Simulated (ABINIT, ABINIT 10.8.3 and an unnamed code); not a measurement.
# Excitons of B2O3 (Cmc2_1): kernels and approximations

Aim: the absorption spectrum of B2O3 (Cmc2_1) with electron-hole interaction, and what each part of the kernel does.

Method: LDA and many-body steps on it, plane waves, in ABINIT 10.8.3 and the unnamed code.

## 1. Set-up

Symmetry: Cmc2_1, No. 36, orthorhombic system. Conventional cell: a = 7.817 Å, b = 4.618 Å, c = 4.133 Å, α = 90.00°, β = 90.00°, γ = 90.00°. Nearest to B lie 4 O at 1.38 to 1.51 Å. Nearest to O lie 2 B at 1.38 Å. O has 3 B at 1.50 to 1.51 Å nearest. Farther neighbours and most contacts between anions are not listed.

The cell and positions are those that the Materials Project relaxed with its own functionals (PBE, PBE+U or r2SCAN), kept fixed.

## 2. Empty states on the mesh, 3×3×2 mesh, 66 bands

This step: ABINIT 10.8.3; DFT, LDA, plane waves, norm-conserving pseudopotentials.

The sums over transitions need many empty states on a uniform mesh; this step solves for them.

run.abi

```
acell 3*1.0 Angstrom
rprim 
  3.908652957500 -2.309224812200 0.000000000000
  3.908652957500 2.309224812200 0.000000000000
  0.000000000000 0.000000000000 4.133428500000
ntypat 2
znucl 5 8
natom 10
typat 1 1 1 1 2 2 2 2 2 2
xred 
  0.324448730000 0.005559930000 0.432205470000
  0.675551270000 0.994440070000 0.932205470000
  0.005559930000 0.324448730000 0.932205470000
  0.994440070000 0.675551270000 0.432205470000
  0.245118930000 0.754881070000 0.499814370000
  0.754881070000 0.245118930000 0.999814370000
  0.660523020000 0.921122190000 0.581586350000
  0.339476980000 0.078877810000 0.081586350000
  0.921122190000 0.660523020000 0.081586350000
  0.078877810000 0.339476980000 0.581586350000
pp_dirpath "pseudos"
pseudos "B.upf, O.upf"
ecut 36
ngkpt 3 3 2
nshiftk 1
shiftk 0 0 0
kptopt 1
chksymbreak 0
iscf -2
irdden 1
istwfk *1
nband 66
nbdbuf 6
tolwfr 1e-09
nstep 60
prtvol 0
indata_prefix "in"
outdata_prefix "out"
tmpdata_prefix "tmp"
```

Run with:

```sh
OMP_NUM_THREADS=1 mpirun -n 4 abinit run.abi > log
```

Numbers of over 12 decimals in the logs are rounded to 6 here.

Output:

```text
.Version 10.8.3 of ABINIT. v10.8.2 released Aug 2026.

 Symmetries : space group Cm c 2_1 (# 36); Bravais oC (1-face-center ortho.)
[... echo of the input left out ...]
== DATASET  1 ==================================================================
-   mpi_nproc: 4, omp_nthreads: 1 (-1 if OMP is not activated)

--- !DatasetInfo
iteration_state: {dtset: 1, }
dimensions: {natom: 10, nkpt: 8, mband: 66, nsppol: 1, nspinor: 1, nspden: 1, mpw: 5220, }
cutoff_energies: {ecut:  36.0, pawecutdg:  -1.0, }
[...]
0.91259    0.92901    0.94617    0.98311    1.02779    1.06827    1.09690    1.15762
   1.16423    1.17184    1.17757    1.17861    1.21907    1.24049    1.27205    1.28708
   1.33773    1.36023
 prteigrs : prtvol=0 or 1, do not print more k-points.

== END DATASET(S) ==============================================================
================================================================================

 -outvars: echo values of variables after computation  --------
            nband          66
             nkpt           8
          spgroup          36
 [... the other variables as echoed above ...]

 Calculation completed.
```

The job ended after 15 s (4 MPI ranks of Arm Neoverse V2, shared host; peak memory 0.34 GiB; 58 s of CPU time).

Numbers from this step:

```
gap                                                           : 8.480 eV
k of the valence top                                          : 0, 0, 0.5
k of the conduction bottom                                    : 0, 0, 0
least direct gap                                              : 8.726 eV
k points computed                                             : 8
lowest point of the top converged band, above the valence top : 29.24 eV
```

On this mesh the gap is 8.480 eV.

The density comes from a self-consistent run that is not shown.

## 3. Screening, 3×3×2 mesh, 60 bands, screening to 98 eV

The RPA dielectric matrix is built and inverted for each q.

This step: RPA screening on LDA, plane waves, norm-conserving pseudopotentials.

Changes to run.abi since step 2:

```diff
@@ -28,10 +28,11 @@
 chksymbreak 0
-iscf -2
-irdden 1
 istwfk *1
-nband 66
-nbdbuf 6
-tolwfr 1e-09
-nstep 60
-prtvol 0
+occopt 1
+irdwfk 1
+optdriver 3
+nband 60
+ecuteps 3.6
+inclvkb 2
+awtr 1
+symchi 1
 indata_prefix "in"
```

Output:

```text
.Version 10.8.3 of ABINIT. v10.8.2 released Aug 2026.

 Symmetries : space group Cm c 2_1 (# 36); Bravais oC (1-face-center ortho.)
[... echo of the input left out ...]
== DATASET  1 ==================================================================
-   mpi_nproc: 4, omp_nthreads: 1 (-1 if OMP is not activated)

--- !DatasetInfo
iteration_state: {dtset: 1, }
dimensions: {natom: 10, nkpt: 8, mband: 60, nsppol: 1, nspinor: 1, nspden: 1, mpw: 5220, }
cutoff_energies: {ecut:  36.0, pawecutdg:  -1.0, }
[...]
--------------------------------------------------------------------------------
[... chi0 elements left out ...]
 For q-point:  0.000010 0.000020 0.000030
  dielectric constant =   2.9091
  dielectric constant without local fields =   3.0176

  Average fulfillment of the sum rule on Im[epsilon] for q-point    1 :     30.15  [%]
[... wings left out ...]
  q-point number  2        q = ( 0.333333, 0.000000, 0.000000) [r.l.u.]
--------------------------------------------------------------------------------
[... chi0 elements left out ...]
  Average fulfillment of the sum rule on Im[epsilon] for q-point    2 :     43.89  [%]

 [... 6 further q-points ...]
```

Wall time 18 s (4 MPI ranks); peak memory 1.2 GiB; 73 s of CPU time.

This step gave:

| Item | Value |
| --- | --- |
| ε∞ with local fields, on this mesh, along the program's q direction | 2.909 |
| the same without local fields | 3.018 |
| plasma frequency | 29.78 eV |
| plane waves in the screening matrix | 163 |

Local fields lower ε∞ by 4 %. On a Γ-centred mesh this coarse the value itself is usually too large, while a short band sum pulls it down.

## 4. Self-energy, 3×3×2 mesh, 60 bands, screening to 98 eV

The self-energy is evaluated for the states that the input lists, and the levels follow from it, in one-shot runs by the linearised quasiparticle equation.

This step: G0W0 on LDA, plane waves, norm-conserving pseudopotentials.

Changes to run.abi since step 3:

```diff
@@ -31,8 +31,17 @@
 irdwfk 1
-optdriver 3
+optdriver 4
 nband 60
+gwcalctyp 0
+ecutsigx 36
+symsigma 1
+nkptgw 2
+kptgw 
+  0.0000000000 0.0000000000 0.5000000000
+  0.0000000000 0.0000000000 0.0000000000
+bdgw 
+  23 26
+  23 26
 ecuteps 3.6
-inclvkb 2
-awtr 1
-symchi 1
+irdscr 1
+ppmodel 1
 indata_prefix "in"
```

Output:

```text
.Version 10.8.3 of ABINIT. v10.8.2 released Aug 2026.

 Symmetries : space group Cm c 2_1 (# 36); Bravais oC (1-face-center ortho.)
[... echo of the input left out ...]
== DATASET  1 ==================================================================
-   mpi_nproc: 4, omp_nthreads: 1 (-1 if OMP is not activated)

--- !DatasetInfo
iteration_state: {dtset: 1, }
dimensions: {natom: 10, nkpt: 8, mband: 60, nsppol: 1, nspinor: 1, nspden: 1, mpw: 5220, }
cutoff_energies: {ecut:  36.0, pawecutdg:  -1.0, }
[...]
Band     E0 <VxcDFT>   SigX SigC(E0)      Z dSigC/dE  Sig(E)    E-E0       E
[...]
25  11.310 -12.945  -7.364  -3.192   0.872  -0.147 -10.862   2.083  13.393
       26  11.836 -13.185  -6.755  -3.219   0.868  -0.152 -10.398   2.787  14.623

== END DATASET(S) ==============================================================
================================================================================

 -outvars: echo values of variables after computation  --------
           etotal      0.0000000000E+00
            nband          60
             nkpt           8
          spgroup          36
 [... the other variables as echoed above ...]

 Calculation completed.
```

Wall time 3.8 s (4 MPI ranks); peak memory 0.69 GiB; 15 s of CPU time.

This step gave:

```
G0W0 gap on the points computed              : 11.43 eV
starting gap on the mesh                     : 8.480 eV
k of the valence top                         : 0, 0, 0.5
k of the conduction bottom                   : 0, 0, 0
least direct G0W0 gap on the computed points : 11.67 eV
```

The gap on the mesh goes from 8.48 eV to 11.43 eV, a correction of +2.95 eV.

The gap opens by 2.954 eV; the next steps shift the empty bands rigidly by 2.954 eV.

## 5. Excitons

Optical absorption needs the electron-hole interaction, solved here in a basis of vertical transitions on the mesh.

This step: Bethe-Salpeter equation on LDA with a scissors shift, plane waves, norm-conserving pseudopotentials.

Changes to run.abi since step 4:

```diff
@@ -31,17 +31,17 @@
 irdwfk 1
-optdriver 4
-nband 60
-gwcalctyp 0
-ecutsigx 36
-symsigma 1
-nkptgw 2
-kptgw 
-  0.0000000000 0.0000000000 0.5000000000
-  0.0000000000 0.0000000000 0.0000000000
-bdgw 
-  23 26
-  23 26
+optdriver 99
+bs_calctype 1
+mbpt_sciss 2.954 eV
+bs_loband 15
+nband 34
+bs_exchange_term 1
+bs_coulomb_term 11
+bs_coupling 0
+bs_algorithm 1
+bs_freq_mesh 0 18 0.1 eV
+zcut 0.15 eV
 ecuteps 3.6
+ecutwfn 18
+inclvkb 2
 irdscr 1
-ppmodel 1
 indata_prefix "in"
```

Output:

```text
.Version 10.8.3 of ABINIT. v10.8.2 released Aug 2026.

 Symmetries : space group Cm c 2_1 (# 36); Bravais oC (1-face-center ortho.)
[... echo of the input left out ...]
== DATASET  1 ==================================================================
-   mpi_nproc: 4, omp_nthreads: 1 (-1 if OMP is not activated)

--- !DatasetInfo
iteration_state: {dtset: 1, }
dimensions: {natom: 10, nkpt: 8, mband: 34, nsppol: 1, nspinor: 1, nspden: 1, mpw: 1850, }
cutoff_energies: {ecut:  18.0, pawecutdg:  -1.0, }
electrons: {nelect:   4.80000000E+01, charge:   0.00000000E+00, occopt:   1.00000000E+00, tsmear:   1.00000000E-02, }

 Exciton: Calculation of dielectric properties by solving the Bethe-Salpeter equation
 in frequency domain and reciprocal space on a transitions basis set.
 Based on a program developed by L. Reining, V. Olevano, F. Sottile,
 S. Albrecht, and G. Onida. Incorporated in ABINIT by M. Giantomassi.

.Using double precision arithmetic ; gwpc =  8

[... cell and pseudopotentials left out ...]
--------------------------------------------------------------------------------

 ==== K-mesh for the wavefunctions ====
 Number of points in the irreducible wedge :     8
[... list of points left out ...]
 Together with  4 symmetry operations and time-reversal symmetry
 yields    18 points in the full Brillouin Zone.

 ==== Q-mesh for the screening function ====
 Number of points in the irreducible wedge :     8
[... list of points left out ...]
 Together with  4 symmetry operations and time-reversal symmetry
 yields    18 points in the full Brillouin Zone.

 vcoul_init : cutoff-mode = AUXILIARY_FUNCTION
 q-points for optical limit:   1
     1)      0.000010    0.000020    0.000030
 setmesh: FFT mesh size selected  =    24x   24x   24
          total number of points  =        13824

 ==== Fundamental parameters for the solution of the Bethe-Salpeter equation: ====
 Algorithm: Direct diagonalization.
 Dimension of the v, W matrices,  npweps  = 163
 Cutoff for the wavefunctions,    npwwfn  = 1817
 Number of k-points in the IBZ,   nkibz   = 8
 Highest empty band included,     nband   = 34
 === Spin UP ===
 Number of resonant transitions          1800
 Lowest occupied state                   15
 Highest occupied state                  24
 Lowest unoccupied state                 25
 Highest unoccupied state                34
 Minimum frequency [eV]           Emin    =   0.00
 Maximum frequency [eV]           Emax    =  18.00
 Frequency step [eV]              dE      =   0.10
 Lorentzian broadening [eV]       eta     =   0.15
 RPA L0 with KS energies and KS wavefunctions
 Scissors operator energy [eV] =          2.95
 Local fields effects (v term) included
 Excitonic effects (W term) included
 Full W_GG' included
 W is read from an external SCR file
 Resonant-only calculation (Hermitian case)

 Calculating epsilon_Macro(q-->0,w), along the following directions:
 q = (  1.195921  0.000000  0.000000) [r.l.u.]
 q = (  0.000000  1.195921  0.000000) [r.l.u.]
 q = (  0.000000  0.000000  1.243167) [r.l.u.]
 q = (  1.175564  1.175564  0.000000) [r.l.u.]
 q = ( -0.694521  0.694521  0.000000) [r.l.u.]
 q = (  0.000000  0.000000  1.243167) [r.l.u.]
 Number of electrons calculated from density =   47.9395; Expected =   48.0000
 average of density, n =  0.095206
 r_s =    1.3586
 omega_plasma =   29.7637 [eV]

. Writing resonant excitonic Hamiltonian on file out_BSR; file size=   0.02 [Gb].
 Direct diagonalization of the resonant excitonic Hamiltonian, Matrix size= 1800
. Using LAPACK sequential version.
 Excitonic eigenvalues in eV up to n=   32
  10.23781  10.28346  10.32615  10.38353  10.40056  10.41116  10.59583  10.61326
  10.63355  10.64267  10.67056  10.70456  10.73989  10.79753  10.86797  10.87202
  10.91730  10.99183  10.99353  11.01558  11.04272  11.05587  11.06301  11.06612
  11.08930  11.09630  11.12884  11.16222  11.17605  11.17966  11.18172  11.19029

 First excitonic eigenvalue=   10.24 [eV]
 Last  excitonic eigenvalue=   20.81 [eV]

 GW  direct gap      11.68  0.00 [eV]
 EXC direct gap      10.24  0.00 [eV]
 EXC binding energy   1.44  0.00 [eV]

 Excitonic eigenvalues up to the GW energy gap [eV]
  1 ( 10.24  0.00)
  2 ( 10.28  0.00)
  3 ( 10.33  0.00)
  4 ( 10.38  0.00)
  5 ( 10.40  0.00)
  6 ( 10.41  0.00)
[...]
87 ( 11.66  0.00)
 88 ( 11.67  0.00)
 89 ( 11.67  0.00)

 Macroscopic dielectric function:
 omega [eV] <KS_RPA_nlf>  <GW_RPA_nlf>  <BSE>
   0.0000   2.2040   0.0000   1.9687   0.0000   2.1647   0.0000
   0.1000   2.2041   0.0003   1.9687   0.0001   2.1648   0.0002
   0.2000   2.2044   0.0005   1.9688   0.0003   2.1650   0.0005
   0.3000   2.2048   0.0008   1.9691   0.0004   2.1654   0.0007
   0.4000   2.2054   0.0010   1.9694   0.0005   2.1659   0.0009
   0.5000   2.2062   0.0013   1.9697   0.0006   2.1666   0.0011
   0.6000   2.2071   0.0015   1.9702   0.0008   2.1674   0.0014
   0.7000   2.2082   0.0018   1.9708   0.0009   2.1684   0.0016
   0.8000   2.2095   0.0021   1.9714   0.0010   2.1695   0.0018
   0.9000   2.2109   0.0023   1.9722   0.0012   2.1708   0.0021

 Writing KS-RPA macroscopic dielectric function without local fields to file: out_RPA_NLF_MDF
 Writing GW-RPA macroscopic dielectric function without local fields to file: out_GW_NLF_MDF
 Writing EXC Macroscopic dielectric function to file: out_EXC_MDF

== END DATASET(S) ==============================================================
================================================================================

 -outvars: echo values of variables after computation  --------
           etotal      0.0000000000E+00
            nband          34
             nkpt           8
          spgroup          36
 [... the other variables as echoed above ...]

 Calculation completed.
```

Run time: 92 s. Hardware: 4 MPI ranks; peak memory 0.47 GiB.

Numbers from this step:

```yaml
direct_gap_of_the_transition_levels: 11.68 eV
transitions_in_the_window: 1800
first_strong_exciton_over_a_fiftieth_of_the_strongest_listed: 10.28 eV
lowest_state: 10.24 eV
binding_of_the_lowest_state_below_the_direct_gap: 1.442 eV
coulomb_term_of_one_mesh_cell: 1.274 eV
```

The binding is 1.1 times the screened Coulomb term of one mesh cell (1.27 eV), so it is not shown settled.

The lowest state lies at 10.238 eV, 1.442 eV under the direct gap.

Lines within 3 meV are set at the lowest of them, and the highest group, which the list may cut short, is left out. Lines of the exciton spectrum (strongest = 100):

```
position (eV)  oscillator strength, relative
       10.238                            0.0
       10.284                            8.2
       10.326                            0.0
       10.383                            100
       10.401                             23
       10.411                            8.9
       10.596                            8.5
       10.613                            0.0
       10.633                             10
       10.643                            0.3
       10.671                             34
       10.705                            0.0
       10.740                            4.1
       10.797                            0.6
       10.868                            0.1
```

The ε₂ has structure finer than the step of the table below, so its rows give means over 0.5 eV, whole bins alone (the curve runs from 0 to 18 eV). Peaks (eV: height): BSE 10.40: 7.43, 11.50: 4.81; no electron-hole interaction 13.00: 3.58, 14.80: 4.00, 16.20: 4.25, 17.20: 5.11; Kohn-Sham, no shift 10.00: 3.58, 11.80: 4.02, 13.20: 4.29, 14.30: 5.05.

Mean over the three Cartesian directions of q; broadening 0.15 eV; transition window only. Limits: finite bands, cutoff and mesh; coarse k mesh; exciton not shown settled in the k mesh. Table of ε₂ by photon energy; means over each step:

| photon energy (eV) | BSE | no electron-hole interaction | Kohn-Sham, no shift |
| --- | --- | --- | --- |
| 0.5 | 0.00117 | 6.5e-4 | 0.00130 |
| 1.0 | 0.00235 | 0.00132 | 0.00264 |
| 1.5 | 0.00360 | 0.00200 | 0.00403 |
| 2.0 | 0.00491 | 0.00271 | 0.00553 |
| 2.5 | 0.00635 | 0.00346 | 0.00717 |
| 3.0 | 0.00794 | 0.00428 | 0.00903 |
| 3.5 | 0.00976 | 0.00517 | 0.0112 |
| 4.0 | 0.0118 | 0.00613 | 0.0137 |
| 4.5 | 0.0143 | 0.00723 | 0.0167 |
| 5.0 | 0.0173 | 0.00844 | 0.0205 |
| 5.5 | 0.0210 | 0.00987 | 0.0254 |
| 6.0 | 0.0257 | 0.0115 | 0.0319 |
| 6.5 | 0.0320 | 0.0135 | 0.0412 |
| 7.0 | 0.0405 | 0.0159 | 0.0552 |
| 7.5 | 0.0527 | 0.0188 | 0.0793 |
| 8.0 | 0.0716 | 0.0226 | 0.132 |
| 8.5 | 0.104 | 0.0275 | 0.386 |
| 9.0 | 0.169 | 0.0341 | 1.20 |
| 9.5 | 0.351 | 0.0435 | 2.26 |
| 10.0 | 1.66 | 0.0581 | 3.26 |
| 10.5 | 5.47 | 0.0836 | 2.64 |
| 11.0 | 3.18 | 0.142 | 3.25 |
| 11.5 | 4.45 | 0.442 | 3.41 |
| 12.0 | 3.71 | 1.28 | 3.67 |
| 12.5 | 3.53 | 2.38 | 3.32 |
| 13.0 | 3.56 | 3.27 | 3.67 |
| 13.5 | 3.17 | 2.60 | 3.50 |
| 14.0 | 3.03 | 3.32 | 3.74 |
| 14.5 | 2.97 | 3.47 | 3.46 |
| 15.0 | 2.60 | 3.62 | 2.28 |
| 15.5 | 1.83 | 3.32 | 1.71 |
| 16.0 | 1.74 | 3.73 | 1.08 |
| 16.5 | 1.13 | 3.43 | 0.866 |
| 17.0 | 0.969 | 3.89 | 0.836 |
| 17.5 | 0.616 | 3.25 | 0.513 |

[end of part 1 of 3]

[Paths, hosts, dates, memory and timing lines, banners, echoed tables and standing remarks are left out of the program output.]

[Logs are printed without paths, hosts, clocks, repeated set-up lines and the standing remarks that a program may print on its own settings, such as how far it seeks lower states.]

[Runs of the session that timed out or met a known fault of the program may be left out.]

[Hosts, paths, dates, database ids (printed as entryN), source tags and the programs' standing remarks are cut or masked in the printed files.]

[G0W0 gaps are taken among the corrected bands and points alone; a level outside them can change the order at an edge.]

[Where the unnamed code stands beside ABINIT at settings called matched, ABINIT's density can come from a denser mesh and the files from another edition; pairs whose starting gaps differed by over 0.03 eV were left out, so agreement reads better than it is.]
